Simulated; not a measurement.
**RbMnF3 (Pm-3m): how robust is the cRPA U?**

Wanted: the sensitivity and cost of U and J for RbMnF3 (Pm-3m).

Program: an electronic-structure code. Level of theory: constrained RPA on LDA, plane waves, PAW. Results are calculated unless marked as measured.

Most raw output is cut from this account.

### Step 1. Starting point

Symmetry: Pm-3m, No. 221, cubic system. The conventional cell has a = 4.232 Å, b = 4.232 Å, c = 4.232 Å, α = 90.00°, β = 90.00°, γ = 90.00°. Rb has 12 F at 2.99 Å nearest. Nearest to Mn lie 6 F at 2.12 Å. Nearest to F lie 2 Mn at 2.12 Å and 4 Rb at 2.99 Å. Farther neighbours and most contacts between anions are not listed.

The cell and positions are those that the Materials Project relaxed with its own functionals (PBE, PBE+U or r2SCAN), kept fixed. The default PAW set here is soft_2. Its files were made with PBE.

### Step 2. Base: Mn d, bands v3 to c2, 4×4×4 mesh, medium accuracy

Constrained RPA screens the interaction with every transition except those inside the target bands, which a later many-body model would treat itself.

The input, input.yaml:

```yaml
crystal:
  lattice:
    - [0.0, -4.23247214, 0.0]
    - [-4.23247214, 0.0, 0.0]
    - [0.0, 0.0, -4.23247214]
  atoms:
    - { symbol: Rb, position: [0.0, 0.0, 0.0] }
    - { symbol: Mn, position: [0.5, 0.5, 0.5] }
    - { symbol: F, position: [0.5, 0.0, 0.5] }
    - { symbol: F, position: [0.5, 0.5, 0.0] }
    - { symbol: F, position: [0.0, 0.5, 0.5] }
kpoints:
  mp_grid: { grid: [8, 8, 8] }
hamiltonian:
  xc: lda
scf:
  occupations: { method: gaussian, width: 0.08 }
  n_extra_bands: 19
  max_iter: 150
output:
  crpa:
    kmesh: [4, 4, 4]
    target_bands: [v3, c2]
    projections: [{ species: Mn, l: d, shell: 3 }]
  local_orbitals:
    kmesh: [8, 8, 8]
    orbitals: [{ species: Mn, l: d, shell: 3 }]
    window: { bands: [v3, c2] }
    seedname: lo
```

Launch:

```
$ dft run input.yaml --threads 4 --pin off --max-ram 9216MiB --backend cpu --events-out ev --progress --plain --runs-dir out
```

It took 77 s on 4 threads of Arm Neoverse V2, shared host; peak memory 0.62 GiB; 4.9 min of CPU time.

This step gave:

```yaml
u: 7.058 eV
u_prime_inter_orbital: 5.919 eV
j: 0.5770 eV
bare_v: 20.63 eV
bare_j: 0.7030 eV
stated_bound_on_u: 0.01620 eV
u_over_bare_v: 0.3421
electrons_in_the_window: 5.000
head_of_the_constrained_inverse_dielectric_matrix: 0.3967
least_eigenvalue_of_the_projection_s_overlap: 0.7714
target_functions: 5
bands_in_the_sums: 50
r_m_s_miss_of_the_model_bands: 2.19e-5 eV
width_of_the_target_bands: 2.124 eV
weight_of_the_projected_orbitals_in_the_window: 0.9079
```

On the Mn d shell, screening brings the on-site interaction from 20.6 eV down to U = 7.06 eV.

### Step 3. Changed: 6×6×6 mesh

input.yaml, as its differences from that of step 2:

```diff
@@ -21,9 +21,4 @@
   crpa:
-    kmesh: [4, 4, 4]
+    kmesh: [6, 6, 6]
     target_bands: [v3, c2]
     projections: [{ species: Mn, l: d, shell: 3 }]
-  local_orbitals:
-    kmesh: [8, 8, 8]
-    orbitals: [{ species: Mn, l: d, shell: 3 }]
-    window: { bands: [v3, c2] }
-    seedname: lo
```

The job ended after 7.7 min (4 threads; peak memory 0.87 GiB; 29 min of CPU time).

This step gave:

* U: 7.023 eV
* U prime (inter-orbital): 5.885 eV
* J: 0.5771 eV
* bare V: 20.62 eV
* bare J: 0.7029 eV
* stated bound on U: 0.01651 eV
* U over bare V: 0.3406
* electrons in the window: 5.000
* head of the constrained inverse dielectric matrix: 0.3954
* least eigenvalue of the projection's overlap: 0.7714
* target functions: 5
* bands in the sums: 50
* width of the target bands: 2.124 eV
* weight of the projected orbitals in the window: 0.9079

On the Mn d shell, screening brings the on-site interaction from 20.6 eV down to U = 7.02 eV.

### Step 4. Changed: 2×2×2 mesh

input.yaml, as its differences from that of step 3:

```diff
@@ -21,3 +21,3 @@
   crpa:
-    kmesh: [6, 6, 6]
+    kmesh: [2, 2, 2]
     target_bands: [v3, c2]
```

Elapsed: 9.8 s, on 4 threads; peak memory 0.53 GiB; 34 s of CPU time.

This step gave:

| Item | Value |
| --- | --- |
| U | 7.495 eV |
| U prime (inter-orbital) | 6.340 eV |
| J | 0.5796 eV |
| bare V | 20.81 eV |
| bare J | 0.7069 eV |
| stated bound on U | 0.01347 eV |
| U over bare V | 0.3602 |
| electrons in the window | 5.000 |
| head of the constrained inverse dielectric matrix | 0.3865 |
| least eigenvalue of the projection's overlap | 0.7714 |
| target functions | 5 |
| bands in the sums | 50 |
| width of the target bands | 2.124 eV |
| weight of the projected orbitals in the window | 0.9079 |

On the Mn d shell, screening brings the on-site interaction from 20.8 eV down to U = 7.49 eV.

### Step 5. Changed: sums over states on smooth products

input.yaml, as its differences from that of step 4:

```diff
@@ -21,4 +21,8 @@
   crpa:
-    kmesh: [2, 2, 2]
+    kmesh: [4, 4, 4]
     target_bands: [v3, c2]
     projections: [{ species: Mn, l: d, shell: 3 }]
+    accuracy: sum_over_states
+    pair_densities: pseudo
+    n_empty_bands: 46
+    ecut_chi: 136
```

It took 6.2 s on 4 threads; peak memory 0.49 GiB.

This variant gives U = 7.49 eV against 7.06 eV. It is a finite sum over empty states with no bound on its error and stays out of the table below.

### Step 6. Changed: sums over states

input.yaml, as its differences from that of step 5:

```diff
@@ -25,4 +25,3 @@
     accuracy: sum_over_states
-    pair_densities: pseudo
-    n_empty_bands: 46
-    ecut_chi: 136
+    n_empty_bands: 23
+    ecut_chi: 70
```

Run time: 5.8 s. Hardware: 4 threads; peak memory 0.53 GiB; 20 s of CPU time.

This variant gives U = 7.54 eV against 7.06 eV. It is a finite sum over empty states with no bound on its error and stays out of the table below.

### Step 7. Changed: sums without a band count

input.yaml, as its differences from that of step 6:

```diff
@@ -25,3 +25 @@
     accuracy: sum_over_states
-    n_empty_bands: 23
-    ecut_chi: 70
```

The job ended after 0.1 s (4 threads; peak memory 0.087 GiB).

The program refused the input before any cycle.

The program's message: “Error: 2 input errors — fix all and re-run”

The fault put into this input: sums without a band count.

### Step 8. Changed: potentials

input.yaml, as its differences from that of step 7:

```diff
@@ -15,2 +15,3 @@
   xc: lda
+  pseudopotentials: { kind: paw, source: dft }
 scf:
@@ -24,2 +25 @@
     projections: [{ species: Mn, l: d, shell: 3 }]
-    accuracy: sum_over_states
```

The job ended after 4.7 min (4 threads; peak memory 1.3 GiB; 18 min of CPU time).

This step gave:

```yaml
u: 7.048 eV
u_prime_inter_orbital: 5.914 eV
j: 0.5744 eV
bare_v: 20.62 eV
bare_j: 0.7028 eV
stated_bound_on_u: 0.01990 eV
u_over_bare_v: 0.3417
electrons_in_the_window: 5.000
head_of_the_constrained_inverse_dielectric_matrix: 0.3965
least_eigenvalue_of_the_projection_s_overlap: 0.7922
target_functions: 5
bands_in_the_sums: 50
width_of_the_target_bands: 2.125 eV
weight_of_the_projected_orbitals_in_the_window: 0.9145
```

On the Mn d shell, screening brings the on-site interaction from 20.6 eV down to U = 7.05 eV.

### Step 9. Changed: potentials

This step: constrained RPA on LDA, plane waves, norm-conserving pseudopotentials.

input.yaml, as its differences from that of step 8:

```diff
@@ -15,3 +15,3 @@
   xc: lda
-  pseudopotentials: { kind: paw, source: dft }
+  pseudopotentials: { kind: nc }
 scf:
```

It took 5.3 min on 4 threads; peak memory 1.5 GiB; 20 min of CPU time.

Numbers from this step:

- U: 7.147 eV
- U prime (inter-orbital): 6.009 eV
- J: 0.5741 eV
- bare V: 20.65 eV
- bare J: 0.7024 eV
- stated bound on U: 0.02043 eV
- U over bare V: 0.3461
- electrons in the window: 5.000
- head of the constrained inverse dielectric matrix: 0.4021
- least eigenvalue of the projection's overlap: 0.7892
- target functions: 5
- bands in the sums: 50
- width of the target bands: 2.053 eV
- weight of the projected orbitals in the window: 0.9140

On the Mn d shell, screening brings the on-site interaction from 20.7 eV down to U = 7.15 eV.

### Step 10. Changed: volume +6 %

This step: constrained RPA on LDA, plane waves, PAW.

The cell differs from the one that the last finished run ended in (a 4.232 → 4.315 Å, b 4.232 → 4.315 Å, c 4.232 → 4.315 Å).

input.yaml, as its differences from that of step 9:

```diff
@@ -2,5 +2,5 @@
   lattice:
-    - [0.0, -4.23247214, 0.0]
-    - [-4.23247214, 0.0, 0.0]
-    - [0.0, 0.0, -4.23247214]
+    - [0.0, -4.3154828645, 0.0]
+    - [-4.3154828645, 0.0, 0.0]
+    - [0.0, 0.0, -4.3154828645]
   atoms:
@@ -15,3 +15,2 @@
   xc: lda
-  pseudopotentials: { kind: nc }
 scf:
@@ -25 +24,6 @@
     projections: [{ species: Mn, l: d, shell: 3 }]
+  local_orbitals:
+    kmesh: [8, 8, 8]
+    orbitals: [{ species: Mn, l: d, shell: 3 }]
+    window: { bands: [v3, c2] }
+    seedname: lo
```

It took 80 s on 4 threads; peak memory 0.62 GiB.

This step gave:

```
U                                                 : 7.093 eV
U prime (inter-orbital)                           : 5.951 eV
J                                                 : 0.5780 eV
bare V                                            : 20.66 eV
bare J                                            : 0.7047 eV
stated bound on U                                 : 0.01686 eV
U over bare V                                     : 0.3434
electrons in the window                           : 5.000
head of the constrained inverse dielectric matrix : 0.4050
least eigenvalue of the projection's overlap      : 0.7781
target functions                                  : 5
bands in the sums                                 : 50
r.m.s. miss of the model bands                    : 2.06e-5 eV
width of the target bands                         : 1.905 eV
weight of the projected orbitals in the window    : 0.9124
```

On the Mn d shell, screening brings the on-site interaction from 20.7 eV down to U = 7.09 eV.

### Step 11. Side by side

Times are wall times on 4 threads of Arm Neoverse V2, shared host, good to a factor of about two.

```
          run  bare V (eV)  U (eV)  J (eV)  bound on U (eV)  width (eV)     time
target window        20.63   7.058   0.577           0.0162        2.12     77 s
   6×6×6 mesh        20.62   7.023   0.577           0.0165        2.12  7.7 min
   2×2×2 mesh        20.81   7.495   0.580           0.0135        2.12    9.8 s
   potentials        20.62   7.048   0.574           0.0199        2.12  4.7 min
   potentials        20.65   7.147   0.574           0.0204        2.05  5.3 min
  volume +6 %        20.66   7.093   0.578           0.0169        1.91     80 s
```

### Step 12. What came out

```json
{
 "target window": "U 7.06 eV, J 0.58 eV",
 "6×6×6 mesh": "U 7.02 eV, J 0.58 eV",
 "2×2×2 mesh": "U 7.49 eV, J 0.58 eV",
 "potentials": "U 7.15 eV, J 0.57 eV",
 "volume +6 %": "U 7.09 eV, J 0.58 eV"
}
```

6×6×6 mesh moves U by −0.03 eV at 6.0 times the time. 2×2×2 mesh moves U by +0.44 eV at 0.13 times the time. Potentials moves U by −0.01 eV (within the solver's bounds, for the mean over orbitals) at 3.7 times the time. Potentials moves U by +0.09 eV at 4.1 times the time. Volume +6 % moves U by +0.03 eV. The printed bound covers the solver alone, not the mesh. The parent state is non-magnetic and the interaction static (zero frequency); U depends on the window and the orbitals, so it belongs to this model alone.

[Paths, hosts, dates, memory and timing lines, banners, echoed tables and standing remarks are left out of the program output.]

[Logs are printed without paths, hosts, clocks, repeated set-up lines and the standing remarks that a program may print on its own settings, such as how far it seeks lower states.]

[Runs of the session that timed out or met a known fault of the program may be left out.]

[Hosts, paths, dates, database ids (printed as entryN), source tags and the programs' standing remarks are cut or masked in the printed files.]
